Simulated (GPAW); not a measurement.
Planning a run of GPAW 26.7.0 on MoSe2 (P6_3/mmc). The input:

```python
import json
import numpy as np
from gpaw.mpi import world
from gpaw.response.g0w0 import G0W0

gw = G0W0('full.gpw',
    filename='gw',
    kpts=[0, 4],
    bands=(24, 28),
    ecut=200.0,
    integrate_gamma='WS',
    ppa=True,
    ecut_extrapolation=True)
gw.calculate()
res = {mode: {k: v for k, v in r.items() if k != 'sigma_eskwn'}
       for mode, r in gw.all_results.items()}

if world.rank == 0:
    with open('result.json', 'w') as f:
        json.dump(res, f, default=lambda x: x.tolist())
```

The database entry behind the starting cell has ideal inner coordinates that were not refined, so it need not match the best structure at ambient conditions.

```sh
mpirun -n 4 gpaw python run.py
```

The stored states that it reads are on a 6×6×1 mesh. Symmetry: P6_3/mmc, No. 194, hexagonal system. Conventional cell: a = 3.288 Å, b = 3.288 Å, c = 12.900 Å, α = 90.00°, β = 90.00°, γ = 120.00°. Nearest to Mo lie 6 Se at 2.49 Å. Nearest to Se lie 3 Mo at 2.49 Å. Farther neighbours and most contacts between anions are not listed.

Question: How long will it take on 4 MPI ranks of Arm Neoverse V1, shared host, and how much memory?

It took 39 min; on shared hardware allow 19 min to 78 min. Peak host memory was 3.7 GiB.

The screening grows as filled bands × empty bands × pairs of k points, times the square of the screening basis for the matrix.

[Paths, hosts, dates, memory and timing lines, banners, echoed tables and standing remarks are left out of the program output.]

[Logs are printed without paths, hosts, clocks, repeated set-up lines and the standing remarks that a program may print on its own settings, such as how far it seeks lower states.]

[Runs of the session that timed out or met a known fault of the program may be left out.]

[Hosts, paths, dates, database ids (printed as entryN), source tags and the programs' standing remarks are cut or masked in the printed files.]
